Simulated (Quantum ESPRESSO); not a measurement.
```json
{"subject": "AlN (F-43m): modes at Γ and the response to a field", "lattice_ang": [[-2.2002, 0.0, 2.2002], [0.0, 2.2002, 2.2002], [-2.2002, 2.2002, 0.0]], "atoms": [["Al", 0.0, 0.0, 0.0], ["N", 0.75, 0.75, 0.75]], "method": "DFT PBE, scalar-relativistic, plane waves, PseudoDojo norm-conserving pseudopotentials", "program": "Quantum ESPRESSO 7.5", "settings_of_one_run": "cutoff 92 Ry, 12×12×12 k-mesh, fixed occupations, response threshold 1.00e-18, field response on, q point (0, 0, 0)", "notes": "These are harmonic frequencies at zero temperature: anharmonic shifts and linewidths and thermal expansion are left out. The structure comes from a database and need not be the phase that is stable at ambient conditions.", "results": {"space_group_after_relaxation": "F-43m", "volume_per_atom": "10.7 Å³", "gap_on_the_k_mesh": "3.31 eV", "highest_optical_zone_centre_mode_no_lo_to_term": "642.6 cm⁻¹", "highest_mode_moved_by_the_lo_to_term": "872.9 cm⁻¹", "mean_high_frequency_dielectric_constant": "4.58", "largest_born_charge_in_size_third_of_the_trace": "2.53 e", "mean_static_dielectric_constant": "8.45", "imaginary_optical_modes_at_the_zone_centre_no_q_mesh_in_this_session": "none"}}
```

Wall times in the study that this comes from, which may hold more runs than are used here (PBE, AlN, 2 atoms), on shared hosts:

| program | run | k-mesh | cutoff | hardware | runs | wall time |
| --- | --- | --- | --- | --- | --- | --- |
| Quantum ESPRESSO's pw.x | SCF | 8×8×8 | 92 Ry | 4 MPI ranks of Arm Neoverse V2 | 1 | 2.7 s |
| Quantum ESPRESSO's pw.x | cell relaxation | 10×10×10 | 110 Ry | 4 MPI ranks of Arm Neoverse V2 | 1 | 19 s |
| Quantum ESPRESSO's pw.x | SCF | 12×12×12 | 92 Ry | 4 MPI ranks of Arm Neoverse V2 | 6 | 6.3 to 21 s each |
| Quantum ESPRESSO's ph.x | phonons by linear response | 12×12×12 | 92 Ry | 4 MPI ranks of Arm Neoverse V2 | 5 | 55 to 79 s each |
| Quantum ESPRESSO's dynmat.x | zone-centre modes, IR and Raman | 12×12×12 | 92 Ry | 1 thread of Arm Neoverse V2 | 2 | 0.51 s each |

Each time is that of one step. Some steps read the files of earlier runs, which need not all be listed here.

[Host names and launcher messages were left out of these logs when they were recorded.]

[Logs are printed without paths, hosts, clocks, repeated set-up lines and the standing remarks that a program may print on its own settings, such as how far it seeks lower states.]

[Hosts, paths, dates, database ids (printed as entryN), source tags and the programs' standing remarks are cut or masked in the printed files.]
